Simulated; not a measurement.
# Charge state 0 of O_i (6-fold void) in SiO2 (P3_121), part 2 of 2

Aim: the structure, spin and electronic states of O_i (6-fold void) in SiO2 (P3_121) with charge 0. The model is a cell of 72 host atoms with 1 O put in.

Plane-wave PAW DFT, r2SCAN; relaxation and single points of a defect supercell.

So far: The starting structure; Relaxation, r2SCAN.

## Step 2: Relaxation, r2SCAN (continued)

Level of this step: plane-wave PAW DFT, r2SCAN; relaxation of all atoms of a defect supercell; PAW set soft_1.

Step by step:

```csv
step,energy less that of the first step (eV),largest force component (eV/Å)
1,0.0000,3.5306
2,-2.2689,2.0489
3,-4.1239,1.7642
4,-4.9892,1.6052
5,-5.0570,2.2207
6,-5.2287,0.9160
7,-5.3348,0.8768
8,-5.4813,1.2382
9,-5.6680,0.8992
10,-5.4963,4.5534
11,-5.8676,0.3683
12,-5.9601,0.2656
13,-6.0716,1.0048
14,-6.2818,0.9209
15,-6.4282,0.2018
16,-6.4480,0.1426
17,-6.4408,0.3980
18,-6.4481,0.1115
19,-6.4504,0.0546
20,-6.4508,0.0086
21,-6.4508,0.0087
```

Relaxation steps 10, 17 were tried and not accepted.

The atoms that moved most (Å, from the sites as typed, ahead of the random displacement, the mean shift of all atoms taken out):

```csv
atom,dx,dy,dz,length
O73,-0.164,0.925,1.100,1.447
O42,-0.434,0.551,-0.320,0.771
O61,0.244,0.409,0.014,0.477
O8,-0.041,-0.410,0.208,0.461
Si38,0.001,-0.367,0.066,0.373
O72,-0.007,0.210,-0.203,0.292
O59,-0.026,0.219,-0.149,0.266
Si55,0.049,0.228,-0.096,0.252
```

The largest force component ends at 0.0087 eV/Å, within the tolerance of 0.02 eV/Å. The energy fell by 6.45 eV, counted from the randomly displaced start.

Neighbours of O73 at the end:

```csv
atom,distance (Å)
O42,1.452
Si38,1.654
Si57,2.369
O8,2.445
O40,2.647
O9,2.735
O41,2.762
O43,2.776
```

Among the bonds that opened: Si38–O42 1.62 to 2.59 Å.

Among the atoms that came to bonding distance: Si38–O73 1.65 Å (from 2.62); O42–O73 1.45 Å (from 2.22).

## Step 3: Levels and charges at this geometry

Defect states can disperse in a cell of this size, so the energy is taken again at a 2×2×2 shifted mesh, on the relaxed structure. This run also reports how far each state near the gap is spread.

The sampling is now a 2×2×2 shifted mesh.

File q0.point/input.yaml:

```yaml
crystal:
  checkpoint: "../q0.relax_smeared.run"
  host: checkpoint
basis:
  ecutwfc: 500
  xc_grid: 2
hamiltonian:
  xc: r2scan
  pseudopotentials: { kind: paw, paw: { folder: soft_1 } }
kpoints:
  mp_grid: { grid: [2, 2, 2], shift: [0.5, 0.5, 0.5] }
scf:
  occupations: { method: fermi_dirac, width: 0.01 }
  max_iter: 60
output:
  forces: true
  eigenvalues: true
  charged_corrections:
    epsilon: [2.49, 2.49, 2.52]
    static_epsilon: [4.64, 4.64, 4.86]
    defect_position: [0.496901, 0.162989, 0.099574]
  eigenstates: { localisation: true }
  populations: true
  band_densities: [{ bands: [v1, v1] }, { bands: [c1, c1] }]
  write_density: true
  write_potential: true
  volumetric_format: npy
  elf: true
checkpoint:
  read: "../q0.relax_smeared.run"
  write: "../q0.point.run"
  compress: false
  write_wavefunctions: false
  write_every: 100000
```

Command:

```console
dft run input.yaml --threads 8 --pin off --max-ram 22609MiB --backend cpu --events-out ev --progress --plain --runs-dir out
```

Numbers of over 12 decimals in the logs are rounded to 6 here.

The program printed:

```text
[...]
crystal.checkpoint: the structure is that of <dir>, a `relax` run, at its step 21: its result, under r2scan at a charge of 0 e; 73 atoms read, 0 with a starting moment; crystal.structure_sha256 for this input is
[...]
Crystal: 73 atoms, lattice volume = 908.797 Å³
Basis set: ecut = 500 eV, 23025 PW (Γ), exchange–correlation on 144×144×160 points (8 copies of the dense FFT grid, shifted against one another)
Bands: 268, of which v1, the nominal top of the filled ones, is band 195 counted from 1 (194 counted from 0)
Symmetry: 1 space group operations
[...]
k-points: 4 of 8 (time reversal used)
[...]
SCF iter   4: F=-43285.929794 eV  HF=-43285.929794 eV  |F-HF|=7.90e-9  |Δ(HF+E_count)|=   5.15e-9  Δρ=2.19e-6  dr2=3.98e-8  dr2_τ=2.81e-9  ethr=2.56e-11  ⟨swp⟩=11.5  Hψ=8401  notcnv=0
SCF 1 converged in 4 iterations: F = -43285.929794 eV  dr2 = 3.98e-8
[...]
SCF converged after 4 iterations
Free energy (F): -43285.929794 eV
[...]
Internal energy: -43285.929794 eV  (E = F + TS)
E sigma→0 (E₀):  -43285.929794 eV
Fermi energy:    5.811763 eV
[...]
--- Forces (eV/Å), atoms counted from 1 ---
  atom   1  Si     0.00273023    -0.00221322     0.00699284
  atom   2  Si    -0.00006531    -0.00181608    -0.00579188
  atom   3  Si     0.00220882     0.00629227    -0.00093955
  [... 4 atoms left out ...]
  atom   8  O      0.00026416     0.00583999    -0.00436463
  [... 9 atoms left out ...]
  atom  18  O      0.00163135    -0.00000101    -0.00109126
  [... 4 atoms left out ...]
  atom  23  O     -0.00099565    -0.00152433    -0.00105932
  [... 13 atoms left out ...]
  atom  37  Si    -0.00617509    -0.00595714     0.00655563
  atom  38  Si    -0.00569367    -0.00649728    -0.00312632
  [... 3 atoms left out ...]
  atom  42  O     -0.00109084     0.00545823    -0.01113140
  atom  43  O     -0.00335740     0.00426175    -0.00588048
  [... 5 atoms left out ...]
  atom  49  O      0.00392343    -0.00147057     0.00391685
  [... 23 atoms left out ...]
  atom  73  O      0.00125725    -0.00730893     0.00229775
  max |Σ_I F_I| component: 1.50e-3 eV/Å
--- Band table (eV) ---
[...]
[... further k-points left out ...]
--- Löwdin populations: 73 sites ---
  site symbol       q [e]
     0     Si      2.1963
     1     Si      2.1973
     2     Si      2.2062
  [... 4 atoms left out ...]
     7      O      6.7841
  [... 9 atoms left out ...]
    17      O      6.7882
  [... 4 atoms left out ...]
    22      O      6.7895
  [... 13 atoms left out ...]
    36     Si      2.1958
    37     Si      2.2044
  [... 3 atoms left out ...]
    41      O      6.3896
    42      O      6.7876
  [... 5 atoms left out ...]
    48      O      6.7910
  [... 23 atoms left out ...]
    72      O      6.4221
  spilling = 0.013527 (of n_electrons = 390.000000)
--- Band densities, each state counted as filled ---
  window                                       electrons  max residual (eV)  cut levels
  bands: [v1, v1]                               2.000000             2.9e-9           0
  bands: [c1, c1]                               2.000000             1.2e-4           0
```

It took 58 s on 8 threads of Arm Neoverse V2, shared host; peak memory 5.6 GiB.

The column dr2 measures how far the density is from self-consistency, as an energy; F and HF (Harris–Foulkes) agree once it is small.

Under r2SCAN at a 2×2×2 shifted mesh the largest force component on this structure is 0.01 eV/Å.

States next to the filling edge at the first k-point, on the run's own zero (eigenstates.tsv). The participation number counts the atoms that a state is spread over, of 73; bands count from 0.

```csv
spin,band,energy (eV),occupation,participation,largest share on,share
both,189,1.983,2.00,40.4,O33,0.05
both,190,2.003,2.00,38.3,O18,0.05
both,191,2.045,2.00,36.4,O26,0.05
both,192,2.067,2.00,25.4,O13,0.09
both,193,2.421,2.00,4.4,O42,0.34
both,194,3.008,2.00,3.0,O42,0.42
both,195,8.613,0.00,3.1,O42,0.42
both,196,9.572,0.00,67.8,O15,0.02
both,197,10.255,0.00,49.5,O9,0.04
both,198,10.293,0.00,50.0,O36,0.03
both,199,10.483,0.00,63.6,O62,0.03
```

Under r2SCAN at the first k-point of a 2×2×2 shifted mesh, the highest filled state is spread over 3 of 73 atoms, and the lowest empty one, 5.60 eV above it, is spread over 3 of 73 atoms.

Löwdin populations of the atoms near the centre, and their excess over far atoms of the same element, which can also hold differences between inequivalent host sites (the log counts sites from 0):

```csv
atom,distance from the centre (Å),electrons,excess
O73,1.45,6.422,-0.369
O43,2.23,6.788,-0.003
O23,2.26,6.789,-0.002
O18,2.42,6.788,-0.003
Si3,2.48,2.206,0.007
O49,2.52,6.791,0.000
Si37,2.55,2.196,-0.003
O8,2.57,6.784,-0.007
```

Smooth density of the highest filled band in the ac plane at fractional y = 0.163, through the centre, with atoms of O and Si within 0.45 Å of it.

Ten steps, logarithmic in the rise over the least value, from '0' (0.00 Å⁻³) to '9' (0.12 Å⁻³), each cell a mean:
```
0000000000000000000000000000
0012000000000000000000000000
0022100000000000021000000000
0000000000000000011000000000
0000000000000000000000000000
0000000000000000000000000000
0000000000000000000000000000
0000000000000000000033200000
0000000000000000000145310000
0000000000000000001332100000
0000000000000000000120000000
0000000000000001333100000000
0000000000000013676410000000
0000000000000003897310000000
0000000000000101685100000000
0000000000001112565200000000
0000000000000243111100000000
0000000000122244310000000000
0000000001466523310000000000
0000002211478851000010000000
0000115630357752000231000000
0000223530134431000020000000
0000110110011210000010000000
0000000000000000000000000000
```
Columns run along a (9.8 Å), rows up along c (10.8 Å). Atoms in or near the plane, at fractional coordinates: O at (0.13, 0.40), O at (0.21, 0.12), O at (0.12, 0.90), O at (0.21, 0.60), Si at (0.48, 0.34), O at (0.62, 0.40), O at (0.72, 0.11), O at (0.63, 0.89), O at (0.71, 0.62).

Smooth density of the lowest empty band in the ac plane at fractional y = 0.163, through the centre, with atoms of O and Si within 0.45 Å of it.

Ten steps, logarithmic in the rise over the least value, from '0' (0.00 Å⁻³) to '9' (0.18 Å⁻³), each cell a mean:
```
0000000000000000000000000000
0000000000000000000000000000
0000000000000000000000000000
0000000000000000000000000000
0000000000000000000000000000
0000000000000000000000000000
0000000000000000000000000000
0000000000000000000000000000
0000000000000000000000000000
0000000000000000000110000000
0000000000000000000000000000
0000000000000000111100000000
0000000000000000012100000000
0000000000000000121000000000
0000000000001101564100000000
0000000000001243232000000000
0000000000003687531000000000
0000000000026998752100000000
0000000000037999752100000000
0000000000136898641010000000
0000000000024565420441000000
0000000000012333201321100000
0000000000000111000001100000
0000000000000000000000000000
```
Columns run along a (9.8 Å), rows up along c (10.8 Å). Atoms in or near the plane, at fractional coordinates: O at (0.13, 0.40), O at (0.21, 0.12), O at (0.12, 0.90), O at (0.21, 0.60), Si at (0.48, 0.34), O at (0.62, 0.40), O at (0.72, 0.11), O at (0.63, 0.89), O at (0.71, 0.62).

Valence density in the ac plane at fractional y = 0.163, through the centre, with atoms of O and Si within 0.45 Å of it. It is the smooth field of the valence electrons, not physical close to the nuclei.

Values in e/Å³, 13 rows by 16 columns, each cell a mean:
```
0.4 1.8 1.6 0.3 0.2 0.2 0.2 0.1 0.2 1.1 1.0 0.3 0.1 0.1 0.1 0.1
0.7 3.0 2.4 0.3 0.1 0.2 0.3 0.2 0.6 2.5 2.2 0.3 0.1 0.1 0.3 0.3
0.3 0.2 0.2 0.0 0.0 0.2 0.7 0.6 0.3 0.3 0.2 0.1 0.0 0.2 0.8 0.7
0.1 0.0 0.0 0.1 0.1 0.2 0.4 0.3 0.1 0.0 0.1 0.2 0.2 0.2 0.3 0.3
0.0 0.0 0.5 2.5 1.7 0.2 0.1 0.0 0.0 0.1 0.7 3.5 2.0 0.2 0.1 0.0
0.0 0.1 0.6 2.9 1.9 0.2 0.0 0.0 0.0 0.1 0.6 2.5 1.5 0.2 0.0 0.0
0.1 0.3 0.4 0.4 0.3 0.2 0.1 0.1 0.1 0.5 0.6 0.3 0.2 0.2 0.1 0.0
0.5 2.7 2.2 0.3 0.1 0.2 0.3 0.2 0.8 4.2 3.7 0.5 0.1 0.2 0.2 0.2
0.4 1.2 0.9 0.1 0.0 0.1 0.3 0.2 0.4 1.3 1.0 0.2 0.0 0.2 0.5 0.4
0.2 0.1 0.1 0.0 0.0 0.1 0.3 0.4 0.2 0.1 0.0 0.0 0.1 0.2 0.8 0.6
0.0 0.0 0.3 1.1 0.7 0.1 0.1 0.3 0.2 0.1 0.3 1.2 0.7 0.2 0.2 0.1
0.0 0.1 0.7 3.6 2.2 0.2 0.0 0.1 0.0 0.1 1.1 5.3 2.8 0.3 0.0 0.0
0.0 0.1 0.3 0.7 0.5 0.1 0.1 0.0 0.0 0.1 0.3 0.9 0.6 0.1 0.0 0.0
```
Columns run along a (9.8 Å), rows up along c (10.8 Å). Atoms in or near the plane, at fractional coordinates: O at (0.13, 0.40), O at (0.21, 0.12), O at (0.12, 0.90), O at (0.21, 0.60), Si at (0.48, 0.34), O at (0.62, 0.40), O at (0.72, 0.11), O at (0.63, 0.89), O at (0.71, 0.62).

## Step 4: Summary of results

```yaml
charge: 0
total_moment: none, the run has no spin polarisation
energy_gained_in_the_first_finished_relaxation_of_this_state_as_set_up: 6.45 eV, from the start as set up
largest_displacement_from_the_places_given_at_the_start: 1.45 Å
neighbours_of_o73: O 1.45, Si 1.65, Si 2.37, O 2.45, O 2.65, O 2.73, O 2.76, O 2.78 Å
highest_filled_state_at_the_first_k_point: spread over 3 of 73 atoms
lowest_empty_state_at_the_first_k_point: 5.60 eV above it, spread over 3 of 73 atoms
```

**Reading.** At charge 0 the cell relaxes by 6.45 eV from its start (a figure that depends in part on that start) in its first finished relaxation; after the last one (r2SCAN) atoms stand up to 1.45 Å from the places given at the start; at the first k-point the highest filled state is spread over 3 of 73 atoms and the lowest empty one lies 5.60 eV above it. The energy fell by 6.451 eV from the randomly displaced start; against the sites as typed, O73 ends farthest off, by 1.45 Å, once the mean shift is taken out. O73 ends 1.45 Å from where it was put, so the defect's name tells the start alone. Fixed occupations did not converge here, and a width of 0.01 eV did. What this leaves open: r2SCAN makes the gap too small and tends to spread out bound carriers.

[Logs are printed without paths, hosts, clocks, repeated set-up lines and the standing remarks that a program may print on its own settings, such as how far it seeks lower states.]

[Hosts, paths, dates, database ids (printed as entryN), source tags and the programs' standing remarks are cut or masked in the printed files.]

[A defect's name tells the site on which it was built; relaxed atoms can leave that site.]

[For some hosts the program warned that the k-mesh of the response run may be too coarse for force constants and the static dielectric constant; such warnings are not shown here.]
